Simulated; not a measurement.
# What a zero-field muon signal says of the site in ScF3

Positive muons stop in ScF3. The zero-field polarisation below is simulated for a site relaxed by PBE, from the dipoles of the nearest spin-1/2 nuclei alone.

Zero field, powder, muon with the nuclei of the cluster table alone, static positions. Muon polarisation, P(t) against time:

```tsv
time (μs)	muon polarisation, P(t)
0.0	1.000
0.5	0.561
1.0	0.153
1.5	0.504
2.0	0.704
2.5	0.391
3.0	0.367
3.5	0.535
4.0	0.314
4.5	0.289
5.0	0.787
5.5	0.806
6.0	0.236
6.5	0.289
7.0	0.855
7.5	0.741
8.0	0.256
8.5	0.343
9.0	0.539
9.5	0.353
10.0	0.420
10.5	0.707
11.0	0.448
11.5	0.158
12.0	0.634
12.5	0.993
13.0	0.487
13.5	0.159
14.0	0.559
14.5	0.693
15.0	0.365
```

**Question.** Which nuclei are coupled to the muon, and how far away are they?

The cluster is ¹⁹F at 1.15 Å and ¹⁹F at 1.15 Å. The muon's nearest atoms: F 1.15 Å, F 1.15 Å, F 2.47 Å, F 2.47 Å. Other geometries may fit nearly as well.

The run (relaxation of atoms and fields at the nuclei, PBE, Sc4HF12, 17 atoms, charge +1, k-mesh 2×2×2, cutoff 420 eV) took 1.9 min on 2 threads of Arm Neoverse N1, shared host.

[Logs are printed without paths, hosts, clocks, repeated set-up lines and the standing remarks that a program may print on its own settings, such as how far it seeks lower states.]

[Hosts, paths, dates, database ids (printed as entryN), source tags and the programs' standing remarks are cut or masked in the printed files.]
